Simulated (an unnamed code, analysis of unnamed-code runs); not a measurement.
# AlN (P6_3mc): Be_Al, q = 0, part 2 of 2

How does the lattice of AlN (P6_3mc) respond to Be_Al at charge 0, and which states lie at the filling edge? The model is a cell of 96 host atoms with 1 Al taken out and 1 Be put in.

unnamed code; plane-wave PAW DFT, LDA; relaxation and single points of a defect supercell.

So far: The starting structure; Relaxing the atoms, LDA.

### Step 3. Single point

Level of this step: plane-wave PAW DFT, LDA; single point of a neutral defect supercell on the structure relaxed with LDA (unnamed code).

This run also reports how far each state near the gap is spread, and the spin density at the nuclei.

q0_M1.point/input.yaml reads:

```yaml
crystal:
  checkpoint: "../q0_M1.relax_smeared.run"
  host: checkpoint
basis:
  ecutwfc: 420
  xc_grid: 2
hamiltonian:
  xc: lda
kpoints:
  mp_grid: { grid: [1, 1, 1] }
magnetization:
  spin_polarized: true
  initial_magnetization: 1
  spin_locking: { lock_magnetization: hard }
scf:
  occupations: { method: fermi_dirac, width: 0.01 }
  max_iter: 100
output:
  forces: true
  eigenvalues: true
  charged_corrections:
    epsilon: [4.5, 4.5, 4.73]
    static_epsilon: [8.21, 8.21, 9.77]
    defect_position: [0.666667, 0.666667, 0.498504]
  eigenstates: { localisation: true }
  populations: true
  efg: {}
  band_densities: [{ bands: [v1, v1] }, { bands: [c1, c1] }]
  write_density: true
  write_potential: true
  volumetric_format: npy
checkpoint:
  write: "../q0_M1.point.run"
  compress: false
  write_wavefunctions: false
  write_every: 100000
```

Command:

```
$ dft run input.yaml --threads 4 --pin off --max-ram 8478MiB --backend cpu --events-out ev --progress --plain --runs-dir out
```

Numbers of over 12 decimals in the logs are rounded to 6 here.

What it wrote:

```text
[...]
Warning: the atoms were moved onto the symmetric positions of the space group found under crystal.symmetry.tolerance 1.0e-5 (fractional; [...]
crystal.checkpoint: the structure is that of <dir>, a `relax` run, at its step 6: its result, under lda at a charge of 0 e; 96 atoms read, 0 with a starting moment; no density is read with it (checkpoint.read); crystal.structure_sha256 for this input is
[...]
Crystal: 96 atoms, lattice volume = 980.230 Å³
Basis set: ecut = 420 eV, 19239 PW (Γ), exchange–correlation on 144×144×144 points (8 copies of the dense FFT grid, shifted against one another)
Bands: 288, of which v1, the nominal top of the filled ones, is band 192 counted from 1 (191 counted from 0)
Symmetry: 6 space group operations
[...]
k-points: 1
[...]
Starting moments: Σ|m| = 1 μB on 96 of 96 sites
[...]
SCF iter   1: F=—  HF=-42355.832845 eV  |F-HF|=—  |Δ(HF+E_count)|=         —  Δρ=6.85e-2 (↑6.85e-2 ↓6.77e-2)  dr2=2.19e2  dr2_m=1.05e-1  M=1.000 μB ∫|m|=1.012 μB  β_m=0.30  ethr=3.10e-3  ⟨swp⟩=6.0  Hψ=2568  notcnv=0  defer=28
[...]
SCF iter  12: F=-42284.764585 eV  HF=-42284.764585 eV  |F-HF|=1.01e-8  |Δ(HF+E_count)|=   1.60e-8  Δρ=6.81e-7 (↑6.03e-7 ↓6.81e-7)  dr2=1.32e-8  dr2_m=2.77e-10  M=1.000 μB ∫|m|=1.102 μB  ethr=2.61e-11  ⟨swp⟩=28.0  Hψ=5271  notcnv=0
SCF 1 converged in 12 iterations: F = -42284.764585 eV  dr2 = 1.32e-8
[...]
SCF converged after 12 iterations
[...]
Magnetization: 1.0000 μB (192.0000 up, 191.0000 down)
Absolute magnetization: 1.1060 μB (∫|ρ↑−ρ↓|, with the PAW one-centre terms)
[...]
Per-site moments (μB) at R_I (Å): [(0.000116558, 0.774601), (0.000116558, 0.774601), (0.000175313, 0.774227), [... 93 left out ...]
Free energy (F): -42284.764585 eV
[...]
Internal energy: -42284.764584 eV  (E = F + TS)
E sigma→0 (E₀):  -42284.764584 eV
Entropy (-TS):   -0.000001 eV (-0.000 meV/atom)
Fermi energy:    7.111670 (↑ 9.254007, ↓ 7.026237) eV
[...]
--- Forces (eV/Å), atoms counted from 1 ---
  atom   1  Al     0.00024780    -0.00126257     0.00014269
  atom   2  Al    -0.00024780    -0.00126257     0.00014269
  [... 71 atoms left out ...]
  atom  74  Al     0.00147147    -0.00084956    -0.00177017
  atom  75  Al    -0.00000000     0.00169911    -0.00177017
  [... 1 atom left out ...]
  atom  77  Be    -0.00000000    -0.00000000    -0.00145424
  [... 4 atoms left out ...]
  atom  82  N     -0.00173688    -0.00100279    -0.00345203
  atom  83  N      0.00173688    -0.00100279    -0.00345203
  atom  84  N     -0.00000000     0.00200557    -0.00345203
  atom  85  Al     0.00722287     0.00417013    -0.00197209
  atom  86  Al    -0.00722287     0.00417013    -0.00197209
  atom  87  Al    -0.00000000    -0.00834025    -0.00197209
  [... 4 atoms left out ...]
  atom  92  N      0.00000000     0.00000000     0.00929873
  [... 4 atoms left out ...]
  max |Σ_I F_I| component: 4.87e-6 eV/Å
--- PAW observables at the nuclei: V_zz in 10²¹ V/m², potentials from the cell's mean, atoms counted from 1 ---
  [... 146 lines on atoms farther from the defect left out ...]
  atom  74  Al V_zz =    -0.335106   η = 0.3039   by run symmetry: allowed
            electrostatic potential = -1231.904586 V   contact ρ = 9981.648583 e/Å³   contact ρ_s (e/Å³): all electrons -0.020077, valence -0.016269
  atom  75  Al V_zz =    -0.335106   η = 0.3039   by run symmetry: allowed
[...]
atom  77  Be V_zz =    +0.330612   η = 0.0000   by run symmetry: allowed
[...]
atom  82  N  V_zz =    +1.318896   η = 0.2069   by run symmetry: allowed
[...]
atom  83  N  V_zz =    +1.318896   η = 0.2069   by run symmetry: allowed
[...]
atom  84  N  V_zz =    +1.318896   η = 0.2069   by run symmetry: allowed
[...]
atom  85  Al V_zz =    +1.507974   η = 0.4946   by run symmetry: allowed
[...]
atom  86  Al V_zz =    +1.507974   η = 0.4946   by run symmetry: allowed
[...]
atom  87  Al V_zz =    +1.507974   η = 0.4946   by run symmetry: allowed
[...]
atom  92  N  V_zz =    +2.883351   η = 0.0000   by run symmetry: allowed
[...]
--- Band table (eV) ---
[...]
--- Löwdin populations: 96 sites ---
  site symbol       q [e]    m [muB]
     0     Al      1.9239    -0.0013
     1     Al      1.9239    -0.0013
  [... 71 atoms left out ...]
    73     Al      1.9426    -0.0017
    74     Al      1.9426    -0.0017
  [... 1 atom left out ...]
    76     Be      0.4290    -0.0020
  [... 4 atoms left out ...]
    81      N      6.1097     0.0628
    82      N      6.1097     0.0628
    83      N      6.1097     0.0628
    84     Al      1.9361    -0.0055
    85     Al      1.9361    -0.0055
    86     Al      1.9361    -0.0055
  [... 4 atoms left out ...]
    91      N      6.0548     0.1659
  [... 4 atoms left out ...]
  spilling = 0.008514 (of n_electrons = 383.000000)
--- Band densities, each state counted as filled ---
  window                                       electrons  max residual (eV)  cut levels
  bands: [v1, v1]                    1.000000 + 1.000000             7.2e-5           0
  bands: [c1, c1]                    1.000000 + 1.000000             1.0e-4           0
```

Run time: 35 s. Hardware: 4 threads of Arm Neoverse V1, shared host; peak memory 1.8 GiB; 2.3 min of CPU time.

Reading the cycles: dr2 is the Hartree energy of the density residual (eV), the measure of convergence; HF is the Harris–Foulkes estimate of the energy, which meets the free energy F at convergence.

From eigenstates.tsv, first k-point; energies on the run's zero. The participation number counts the atoms that a state is spread over, of 96; bands count from 0.

```csv
spin,band,energy (eV),occupation,participation,largest share on,share
down,185,6.496,1.00,28.6,N82,0.10
down,186,6.539,1.00,36.5,N83,0.07
down,187,6.539,1.00,36.5,N84,0.07
down,188,6.693,1.00,21.4,N92,0.18
down,189,6.888,1.00,32.6,N83,0.09
down,190,6.888,1.00,32.6,N84,0.09
down,191,7.158,0.00,29.2,N92,0.13
down,192,11.455,0.00,93.9,N7,0.01
down,193,11.985,0.00,88.6,Al62,0.02
down,194,11.985,0.00,88.6,Al15,0.02
down,195,12.272,0.00,76.2,Al40,0.02
up,186,6.519,1.00,36.3,N84,0.07
up,187,6.519,1.00,36.3,N83,0.07
up,188,6.588,1.00,19.5,N92,0.19
up,189,6.863,1.00,34.8,N84,0.08
up,190,6.863,1.00,34.8,N82,0.09
up,191,7.066,1.00,44.7,N92,0.08
up,192,11.442,0.00,93.9,N7,0.01
up,193,11.982,0.00,88.6,Al37,0.02
up,194,11.982,0.00,88.6,Al15,0.02
up,195,12.266,0.00,75.7,Al40,0.02
up,196,12.293,0.00,73.9,Al25,0.02
```

Under LDA at the zone centre alone, the highest filled state is spin up, spread over 45 of 96 atoms, and the lowest empty one, 0.09 eV above it, is spin down, spread over 29 of 96 atoms.

Löwdin populations of the atoms near the centre, and their excess over far atoms of the same element, which can also hold differences between inequivalent host sites (the log counts sites from 0):

```csv
atom,distance from the centre (Å),electrons,excess
Be77,0.04,0.429,-
N83,1.79,6.110,0.100
N84,1.80,6.110,0.100
N82,1.80,6.110,0.100
N92,1.86,6.055,0.045
Al86,3.00,1.936,0.014
Al74,3.00,1.943,0.020
Al87,3.00,1.936,0.014
```

The largest moments in the atoms' spheres: N92 0.11, N82 0.04, N84 0.04, N83 0.04, N94 0.03, N95 0.03 μB.

Contact couplings A = (2/3) μ0 ge μB gN μN ρs / (2S h), for each element's most abundant magnetic isotope:

```csv
atom,isotope,distance from the centre (Å),contact spin density (e/Å³),A (MHz)
Al85,27Al,3.00,-0.0522,-9.0
Al86,27Al,3.00,-0.0522,-9.0
Al87,27Al,3.00,-0.0522,-9.0
Al28,27Al,3.05,-0.0260,-4.5
Al30,27Al,3.05,-0.0260,-4.5
Al52,27Al,3.05,-0.0260,-4.5
Al54,27Al,3.05,-0.0260,-4.5
Al76,27Al,3.05,-0.0260,-4.5
Al78,27Al,3.05,-0.0260,-4.5
Al40,27Al,5.82,-0.0232,-4.0
```

Spin density in the ac plane at fractional y = 0.667, through the centre, with atoms of Al and N and Be within 0.45 Å of it.

Ten even steps from '_' (0.00 e/Å³) to '@' (0.18 e/Å³), each cell a mean:
```
..__________________________..::____________________________
______________________________::____________________________
..__________________________..::..__________________________
____________________________________________________________
____________________________________________________________
______________________________________::--..________________
______________________________________++@@::________________
______________________________________==@@::________________
____________________________________..**@@--________________
______________________________________::::..________________
____________________________________________________________
____________________________..::..__________________________
..__________________________..++::__________________________
____________________________..--____________________________
____________________________::--..__________________________
______________________________..____________________________
____________________________________________________________
____________________________________________________________
______________________________________..::__________________
________________________________________..__________________
______________________________________....__________________
____________________________________________________________
____________________________________________________________
____________________________________________________________
```
Columns run along a (10.7 Å), rows up along c (9.9 Å). Atoms in or near the plane, at fractional coordinates: Al at (0.00, 0.25), Al at (0.17, 0.50), N at (0.17, 0.19), N at (0.00, 0.44), Al at (0.00, 0.75), Al at (0.17, 0.00), N at (0.17, 0.69), N at (0.00, 0.94), Al at (0.50, 0.25), Be at (0.67, 0.49), N at (0.67, 0.19), N at (0.51, 0.44), Al at (0.50, 0.74), Al at (0.67, 0.00) and more.

Valence density in the ac plane at fractional y = 0.667, through the centre, with atoms of Al and N and Be within 0.45 Å of it. It is the smooth field of the valence electrons, not physical close to the nuclei.

Ten even steps from '0' (0.0 e/Å³) to '9' (3.6 e/Å³), each cell a mean:
```
962000000000037852000000000137
962000000000138972000000000138
531000000000024631000000000024
110000000000001110000000000001
000000000000000000000000000000
000123200000000000122100000000
001378520000000001378510000000
001489620000000001499620000000
000245310000000000245310000000
000011100000000000011100000000
000000000000000000000000000000
221000000000012321000000000012
862000000000027973100000000137
972000000000027973100000000138
631000000000013531000000000014
110000000000001110000000000001
000000000000000000000000000000
000123200000000000122100000000
001378510000000001378510000000
001489620000000001499620000000
000245310000000000256310000000
000011100000000000012100000000
000000000000000000000000000000
321000000000012211000000000012
```
Columns run along a (10.7 Å), rows up along c (9.9 Å). Atoms in or near the plane, at fractional coordinates: Al at (0.00, 0.25), Al at (0.17, 0.50), N at (0.17, 0.19), N at (0.00, 0.44), Al at (0.00, 0.75), Al at (0.17, 0.00), N at (0.17, 0.69), N at (0.00, 0.94), Al at (0.50, 0.25), Be at (0.67, 0.49), N at (0.67, 0.19), N at (0.51, 0.44), Al at (0.50, 0.74), Al at (0.67, 0.00) and more.

Electrostatic potential energy in the ac plane at fractional y = 0.667, through the centre, with atoms of Al and N and Be within 0.45 Å of it. With pseudopotentials it is smooth inside the atoms' cores, unlike the true potential.

Ten even steps from '0' (-46 eV) to '9' (12 eV), each cell a mean:
```
037678679999972047678679999971
027766789999960027766789999960
479988999999985369988899999985
789999999999998789999999999987
667999999999876668999999999876
877877899999867877887899999868
867610489999867877621489999867
678600289999976678600289999976
899854799999998889853699999998
999877899999999999988999999999
998766679999999999865799999999
788688768999998689621489999998
037678679999972027731489999971
027766789999971027976899999960
369988999999996469999999999985
789999999999987789999999999987
667999999999876767999999999876
877877899999867876887899999868
867610489999867767621489999867
678600289999986678600289999976
899854799999998899853699999998
999877899999999999877899999999
998766679999999998766679999999
788688768999998788688768999998
```
Columns run along a (10.7 Å; values clipped at the 3rd and 97th percentile), rows up along c (9.9 Å). Atoms in or near the plane, at fractional coordinates: Al at (0.00, 0.25), Al at (0.17, 0.50), N at (0.17, 0.19), N at (0.00, 0.44), Al at (0.00, 0.75), Al at (0.17, 0.00), N at (0.17, 0.69), N at (0.00, 0.94), Al at (0.50, 0.25), Be at (0.67, 0.49), N at (0.67, 0.19), N at (0.51, 0.44), Al at (0.50, 0.74), Al at (0.67, 0.00) and more.

From the caveats of place-levels on the LDA run of this state at the zone centre alone, each cut to its opening words:

- charge 0 (1 μB): its only k-point is the zone centre, where a defect's energies can be off by tenths of an eV or more

### Step 4. Results

```json
{
 "charge": "0",
 "total moment": "1.00 μB, locked in the input",
 "energy gained in the first finished relaxation of this state as set up": "2.92 eV, from the randomly displaced start",
 "largest displacement from the ideal sites": "0.08 Å",
 "neighbours of Be77": "N 1.78, N 1.78, N 1.79, N 1.90, Al 2.97, Al 2.97, Al 2.97, Al 3.03, Al 3.03, Al 3.03 Å",
 "move of Be77 off its site": "0.04 Å",
 "highest filled state at the first k-point": "spin up, spread over 45 of 96 atoms",
 "lowest empty state at the first k-point": "0.09 eV above it, spin down, spread over 29 of 96 atoms",
 "largest moment in an atom's sphere": "0.11 μB on N92"
}
```

At charge 0 the cell relaxes by 2.92 eV from its start (a figure that depends in part on that start) in its first finished relaxation; after the last one (LDA) atoms stand up to 0.08 Å from the ideal sites; at the first k-point the highest filled state is spread over 45 of 96 atoms and the lowest empty one lies 0.09 eV above it. place-levels (LDA) holds charge 0 at 1 μB, and puts (0/−1) at 0.37 eV above the valence top, with a gap of 4.42 eV. The energy fell by 2.920 eV from the randomly displaced start; against the sites as typed, N84 ends farthest off, by 0.08 Å, once the mean shift is taken out. Under LDA the spin or a carrier reads as spread out; as far as it is, those hyperfine couplings shrink as the cell grows and aren't those of a centre alone. Keep in mind: sampling at the zone centre alone can move energies of charged and open-shell states by tenths of an eV or more in cells of this size; LDA makes the gap too small and tends to spread out bound carriers.

[Logs are printed without paths, hosts, clocks, repeated set-up lines and the standing remarks that a program may print on its own settings, such as how far it seeks lower states.]

[Hosts, paths, dates, database ids (printed as entryN), source tags and the programs' standing remarks are cut or masked in the printed files.]

[A defect's name tells the site on which it was built; relaxed atoms can leave that site.]

[For some hosts the program warned that the k-mesh of the response run may be too coarse for force constants and the static dielectric constant; such warnings are not shown here.]
